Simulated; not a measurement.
**Charge state +1 of Ca_Al in Al2O3 (R-3c)**

Aim: the structure, spin and electronic states of Ca_Al in Al2O3 (R-3c) with charge +1. The model is a cell of 80 host atoms with 1 Al taken out and 1 Ca put in.

Calculated with an electronic-structure code; plane-wave PAW DFT, PBEsol; relaxation and single points of a defect supercell at fixed charge in a uniform background.

This is a report of a sequence of runs, with most program output left out.

## 1. Starting point

The cell holds 80 atoms: 31 Al, 1 Ca and 48 O. Cell: a = 10.278 Å, b = 10.278 Å, c = 10.278 Å, α = 55.3°, β = 55.3°, γ = 55.3°. It derives from Al2O3 (space group R-3c). Nearest the centre at fractional (0.426, 0.426, 0.426): Ca2 at 0.00 Å, O49 at 1.86 Å, O20 at 1.86 Å, O26 at 1.86 Å, O47 at 1.97 Å, O25 at 1.97 Å, O18 at 1.97 Å, Al1 at 2.66 Å. The cell carries charge +1.

Screening for the image-charge correction: ε∞ = (3.29, 3.29, 3.26), ε0 = (9.66, 9.66, 11.75), from a response run on this crystal (DFPT, PBEsol) at that run's own cell.

The cell's shortest repeat is 9.5 Å.

## 2. Geometry, PBEsol

Each atom starts 0.05 Å or so off its site in a random direction: a symmetric start keeps its symmetry, and would miss off-centre moves and Jahn–Teller distortions. Forces are taken at one point at (¼, ¼, ¼). The cell holds 1 electron fewer than the neutral one, with a uniform background that keeps it neutral on the whole.

File qp1.relax/input.yaml:

```yaml
crystal:
  lattice:
    - [2.38665266, 1.37793456, 4.33762254]
    - [-2.38665266, 1.37793456, 4.33762254]
    - [0.0, -2.75586912, 4.33762254]
  atoms:
    - { symbol: Al, position: [0.6479532, 0.6479532, 0.6479532] }
    - { symbol: Al, position: [0.8520468, 0.8520468, 0.8520468] }
    - { symbol: Al, position: [0.1479532, 0.1479532, 0.1479532] }
    - { symbol: Al, position: [0.3520468, 0.3520468, 0.3520468] }
    - { symbol: O, position: [0.44416831, 0.05583169, 0.75] }
    - { symbol: O, position: [0.94416831, 0.25, 0.55583169] }
    - { symbol: O, position: [0.05583169, 0.75, 0.44416831] }
    - { symbol: O, position: [0.75, 0.44416831, 0.05583169] }
    - { symbol: O, position: [0.25, 0.55583169, 0.94416831] }
    - { symbol: O, position: [0.55583169, 0.94416831, 0.25] }
  supercell: [2, 2, 2]
  defects: [{ substitution: { at: 1, symbol: Ca } }]
total_charge: 1
basis:
  ecutwfc: 420
  xc_grid: 2
hamiltonian:
  xc: pbesol
  pseudopotentials: { kind: paw, paw: { folder: soft_1 }, xc_functional: pbe }
kpoints:
  mp_grid: { grid: [1, 1, 1], shift: [0.25, 0.25, 0.25] }
scf:
  occupations: { method: fixed }
  max_iter: 80
output:
  forces: true
  charged_corrections: { epsilon: [3.29, 3.29, 3.26], static_epsilon: [9.66, 9.66, 11.75] }
relax:
  f_tol: 0.02
  max_steps: 80
  random_displacement: { amplitude: 0.05, seed: 3658 }
checkpoint:
  write: "../qp1.relax.run"
  compress: false
  write_wavefunctions: true
  write_every: 100000
```

Launch:

```bash
dft run input.yaml --threads 4 --pin off --max-ram 7536MiB --backend cpu --events-out ev --progress --plain --runs-dir out
```

Elapsed: 48 s, on 4 threads of Arm Neoverse V1, shared host; peak memory 1.2 GiB.

Residual by cycle:

cycle, log10 residual and a bar from the least value:
```
        1        2.1 ##############################
        8        0.8 #####################
       15       -0.1 ###############
       23       -2.3 ##
       30       -2.2 ##
       37       -1.6 ######
       44       -2.2 ##
       51       -2.5 
       58       -0.2 ###############
       66       -1.5 #######
       73       -1.3 ########
       80       -1.7 #####
```

After 80 cycles the residual stands at 0.020, against 0.020 at cycle 41 and a least value of 0.0019. The cap of 80 cycles in the input ended the loop.

The program's message: “Error: did not converge after 80 iterations: dr2 = 2.03e-2 (threshold 1.00e-5), under the density mixer `msr1`, which `scf.mixing.algorithm: auto` chose by the deck's other keys (type `scf.mixing.algo …”

## 3. Relaxing the atoms

Random displacements of about 0.05 Å break the site symmetry at the start, so that the relaxation can reach a distorted minimum if there is one. Forces are taken at one point at (¼, ¼, ¼). The cell holds 1 electron fewer than the neutral one, with a uniform background that keeps it neutral on the whole.

Run again with a Fermi–Dirac width of 0.01 eV in place of fixed occupations.

qp1.relax_smeared/input.yaml, as its differences from qp1.relax/input.yaml of step 2:

```diff
@@ -28,3 +28,3 @@
 scf:
-  occupations: { method: fixed }
+  occupations: { method: fermi_dirac, width: 0.01 }
   max_iter: 80
@@ -38,3 +38,3 @@
 checkpoint:
-  write: "../qp1.relax.run"
+  write: "../qp1.relax_smeared.run"
   compress: false
```

The job ended after 77 s (4 threads; peak memory 1.4 GiB; 4.8 min of CPU time).

Relaxation path:

```csv
step,energy less that of the first step (eV),largest force component (eV/Å)
1,0.0000,7.8450
2,-4.1508,3.1070
3,-5.7416,0.9233
4,-5.8877,0.2976
5,-5.9122,0.0734
6,-5.9139,0.0202
7,-5.9141,0.0073
```

The atoms that moved most (Å, from the sites as typed, ahead of the random displacement, the mean shift of all atoms taken out):

```csv
atom,dx,dy,dz,length
O20,-0.177,-0.278,0.038,0.331
O49,0.328,-0.014,0.037,0.331
O26,-0.152,0.291,0.038,0.331
Ca2,0.000,0.000,0.259,0.259
O25,-0.074,-0.051,-0.089,0.127
O18,0.081,-0.038,-0.089,0.127
O47,-0.008,0.090,-0.089,0.127
O76,-0.065,-0.040,-0.033,0.083
```

The largest force component ends at 0.0073 eV/Å, within the tolerance of 0.02 eV/Å. The energy fell by 5.91 eV, counted from the randomly displaced start.

Neighbours of Ca2 at the end:

```csv
atom,distance (Å)
O20,2.084
O26,2.084
O49,2.084
O18,2.272
O25,2.272
O47,2.272
Al1,2.878
Al33,2.900
Al53,2.900
Al63,2.900
```

## 4. Levels and charges at this geometry

The relaxed structure is kept and the sampling changed to a 2×2×2 shifted mesh. This run also reports how far each state near the gap is spread.

The sampling is now a 2×2×2 shifted mesh.

File qp1.point/input.yaml:

```yaml
crystal:
  checkpoint: "../qp1.relax_smeared.run"
  host: checkpoint
total_charge: 1
basis:
  ecutwfc: 420
  xc_grid: 2
hamiltonian:
  xc: pbesol
  pseudopotentials: { kind: paw, paw: { folder: soft_1 }, xc_functional: pbe }
kpoints:
  mp_grid: { grid: [2, 2, 2], shift: [0.5, 0.5, 0.5] }
scf:
  occupations: { method: fermi_dirac, width: 0.01 }
  max_iter: 80
output:
  forces: true
  eigenvalues: true
  charged_corrections:
    epsilon: [3.29, 3.29, 3.26]
    static_epsilon: [9.66, 9.66, 11.75]
    defect_position: [0.426023, 0.426023, 0.426023]
  eigenstates: { localisation: true }
  populations: true
  band_densities: [{ bands: [v1, v1] }, { bands: [c1, c1] }]
  write_density: true
  write_potential: true
  volumetric_format: npy
checkpoint:
  read: "../qp1.relax_smeared.run"
  write: "../qp1.point.run"
  compress: false
  write_wavefunctions: false
  write_every: 100000
```

The job ended after 74 s (4 threads; peak memory 3.6 GiB; 4.7 min of CPU time).

Under PBEsol at a 2×2×2 shifted mesh the largest force component on this structure is 0.10 eV/Å, so it isn't at rest in these settings.

States next to the filling edge at the first k-point, on the run's own zero (eigenstates.tsv). The participation number counts the atoms that a state is spread over, of 80; bands count from 0.

```csv
spin,band,energy (eV),occupation,participation,largest share on,share
both,188,7.367,2.00,37.3,O49,0.06
both,189,7.376,2.00,32.7,O58,0.07
both,190,7.409,2.00,39.8,O59,0.04
both,191,7.463,2.00,34.3,O25,0.05
both,192,7.537,2.00,44.5,O6,0.04
both,193,7.568,2.00,17.6,O25,0.12
both,194,7.719,0.15,24.9,O26,0.07
both,195,7.758,0.00,21.1,O20,0.08
both,196,14.075,0.00,78.4,O38,0.02
both,197,15.529,0.00,75.7,Ca2,0.03
both,198,15.836,0.00,3.6,Ca2,0.52
```

Löwdin populations of the atoms near the centre, and their excess over far atoms of the same element, which can also hold differences between inequivalent host sites (the log counts sites from 0):

```csv
atom,distance from the centre (Å),electrons,excess
Ca2,0.26,8.125,-
O25,2.09,6.784,0.022
O47,2.09,6.784,0.022
O18,2.09,6.784,0.022
O26,2.17,6.797,0.034
O20,2.18,6.796,0.034
O49,2.18,6.797,0.034
Al1,2.62,1.777,0.042
```

Electrostatic potential energy in the ac plane at fractional y = 0.426, through the centre, with atoms of Ca and O and Al within 0.45 Å of it. With pseudopotentials it is smooth inside the atoms' cores, unlike the true potential.

Ten even steps from '_' (-25 eV) to '@' (14 eV), each cell a mean:
```
%%@@@@@@@@@@@@@@%%**++%%%%++**@@@@@@@@@@@@@@@@##==**%%**++
++%%@@@@@@@@%%%%%%##++%%@@@@++##@@@@@@@@@@%%%%%%****@@@@**
==##@@@@@@%%%%##%%%%##++##%%++++%%@@@@@@%%%%##%%%%++**%%##
++##%%@@@@%%##****##%%##**++==**%%@@@@@@%%****##%%%%**++++
##%%@@@@@@@@##**++**%%%%%%######%%@@@@@@%%**++++##%%%%%%##
++%%@@@@@@@@##****++##%%%%++++##@@@@@@@@@@##**++**##%%##--
__--%%@@@@%%::..==####%%%%--__..**@@@@@@@@##****##%%%%##..
....**%%@@%%==____++%%@@@@##::__--%%%%@@@@==__::**%%@@@@++
##**##%%%%@@%%==::==%%@@@@@@%%++++##%%%%@@**..__::%%@@@@@@
@@@@@@%%%%%%@@@@%%##%%%%@@@@@@@@@@%%%%%%@@@@**::::##@@@@@@
@@@@@@@@@@@@@@@@%%%%****##%%@@@@@@@@@@@@@@@@@@%%**##%%@@@@
@@@@@@@@@@@@@@@@%%##--....==##@@@@@@@@@@@@@@%%##++++++**%%
%%@@@@@@@@@@@@@@@@##--______::##@@@@@@@@@@@@@@##++**%%**++
++%%@@@@@@@@%%%%@@%%**..______==%%@@@@@@@@%%%%%%**++@@@@##
==##@@@@@@@@%%##%%%%%%**::____::##%%@@@@%%%%##%%%%****%%##
++##%%@@@@%%##****##%%%%##++==++##%%@@@@%%##**##%%%%**++++
##%%@@@@@@@@##++++++##%%@@%%%%%%%%@@@@@@%%##++++**%%%%%%##
++%%@@@@@@@@%%##++++**%%%%##**%%@@@@@@@@@@%%**++++##%%##--
__--%%@@@@@@%%******##%%%%--__::##@@@@@@@@##****####%%##..
....++%%@@@@##::__==%%@@@@##..__::##@@@@@@==__..**%%@@@@**
%%**##%%%%@@%%==____++@@@@@@##====##%%@@@@**..__::%%@@@@@@
@@@@@@%%%%%%@@%%++::==%%@@@@@@@@@@%%%%%%@@@@**--::##@@@@@@
@@@@@@@@@@@@@@@@%%##**##%%@@@@@@@@@@@@@@@@@@%%%%**##%%@@@@
@@@@@@@@@@@@@@@@%%**++++++##@@@@@@@@@@@@@@@@%%##++++++**%%
```
Columns run along a (10.3 Å; values clipped at the 3rd and 97th percentile), rows up along c (10.3 Å). Atoms in or near the plane, at fractional coordinates: Ca at (0.44, 0.44), O at (0.03, 0.22), O at (0.28, 0.13), Al at (0.42, 0.93), O at (0.03, 0.72), O at (0.24, 0.66), Al at (0.93, 0.43), O at (0.53, 0.21), O at (0.78, 0.13), Al at (0.92, 0.93), O at (0.53, 0.72), O at (0.78, 0.62).

Valence density in the ac plane at fractional y = 0.426, through the centre, with atoms of Ca and O and Al within 0.45 Å of it. It is the smooth field of the valence electrons, not physical close to the nuclei.

Ten steps, logarithmic in the rise over the least value, from '_' (0.0 e/Å³) to '@' (6.2 e/Å³), each cell a mean:
```
::::......--====--::..____..::::......::--==----::..__..::
::::::....--==++==--::______::::::::..::==++++==--..____..
::::::::..::--++++==--::..__..::::::..::--==++++--::..____
::........::::--====--::::::::::::......::--====--------::
--::....::--------::::--======--........::::::--------====
**==::..::==++++==::::--++****++--......------::::::==**##
%%##++::--++##%%##==::--++##%%%%**--..::==++**++--::--**%%
%%%%**==::==##%%%%**==::--++%%%%##++::::==##%%%%**--::==**
++**++==::::++##%%##==::..--++****++--::--**%%@@##++::::--
::------::..::==++++==--..__..--==----..::--**####**--....
____............::--====--..____..........::--==++++--::__
..____....::::....--**####**--______..::::::::::------::..
::......::--==--::--**@@@@@@##--..__..::====--::::..__....
::::::..::--++++==--==%%@@@@@@**::....::==++++==--..____..
..::::::..--==++++--::++##%%%%**--....::--++++++--::..____
::::......::--====--::::==++**++--..__..::--====--------::
==::........::::----::::--====--::____....::----------====
**==::....::------::::--==****==--..__..------::::::==**##
%%##++::..--++****==::--++##%%%%**--..::==++**++--::--++%%
%%%%**==::--++##%%##==::--**%%@@##++::::==##%%%%**--::==**
++****==::::==##@@%%**==::--++####++--::--**%%@@##++::..--
::------::..::==####**==::..::--====--::::--**####**--....
____..........::==++++==::..__....::::......--==++++--::__
..______..::::::::------::....______..::::::::::------::..
```
Columns run along a (10.3 Å), rows up along c (10.3 Å). Atoms in or near the plane, at fractional coordinates: Ca at (0.44, 0.44), O at (0.03, 0.22), O at (0.28, 0.13), Al at (0.42, 0.93), O at (0.03, 0.72), O at (0.24, 0.66), Al at (0.93, 0.43), O at (0.53, 0.21), O at (0.78, 0.13), Al at (0.92, 0.93), O at (0.53, 0.72), O at (0.78, 0.62).

From the caveats of place-levels on the PBEsol run of this state at a 2×2×2 shifted mesh, each cut to its opening words:

- charge +1: it parts from the run at its places by a charge that spreads by about 2.5 Å along one vector (1.4 Å or more is wide), by its potential at epsilon [3.29, 3.29, [...]
- charge +1: its alignment with the host at atomic sites is doubtful: the mean over the far sites moves by -0.0545 eV from their farther parts to their nearer, more than [...]
- charge +1: its displacements don't fall off away from the defect: farther atoms stand 0.019 Å off the host's places

## 5. What came out

| Quantity | Value |
| --- | --- |
| charge | +1 |
| total moment | none, the run has no spin polarisation |
| energy over the lowest state of this charge, uncorrected | 0.09 eV |
| energy gained in the first finished relaxation of this state as set up | 5.91 eV, from the randomly displaced start |
| largest displacement from the ideal sites | 0.33 Å |
| neighbours of Ca2 | O 2.08, O 2.08, O 2.08, O 2.27, O 2.27, O 2.27 Å |
| correction by place-levels, image charge and alignment (PBEsol) | 0.28 eV |
| move of Ca2 off its site | 0.26 Å |
| states at the filling edge | filled in part |

At charge +1 the cell relaxes by 5.91 eV from its start (a figure that depends in part on that start) in its first finished relaxation; after the last one (PBEsol) atoms stand up to 0.33 Å from the ideal sites. place-levels (PBEsol) holds charge +1 at 2 μB (lowest) and 0 μB (0.09 eV over the lowest), and puts (+1/0) at 0.02 eV above the valence top, with a gap of 6.04 eV. Another run of this charge, with another spin or start, lies 0.09 eV lower under PBEsol at a 2×2×2 shifted mesh, a margin that sampling or further relaxation can turn. The energy fell by 5.914 eV from the randomly displaced start; against the sites as typed, O20 ends farthest off, by 0.33 Å, once the mean shift is taken out. Under PBEsol at a 2×2×2 shifted mesh, some levels at the filling edge are filled in part, under a smearing of 0.01 eV. Fixed occupations did not converge here, and a width of 0.01 eV did. What this leaves open: PBEsol makes the gap too small and tends to spread out bound carriers; force components of up to 0.10 eV/Å remain in a run at the final settings.

[Logs are printed without paths, hosts, clocks, repeated set-up lines and the standing remarks that a program may print on its own settings, such as how far it seeks lower states.]

[Hosts, paths, dates, database ids (printed as entryN), source tags and the programs' standing remarks are cut or masked in the printed files.]

[A defect's name tells the site on which it was built; relaxed atoms can leave that site.]

[For some hosts the program warned that the k-mesh of the response run may be too coarse for force constants and the static dielectric constant; such warnings are not shown here.]
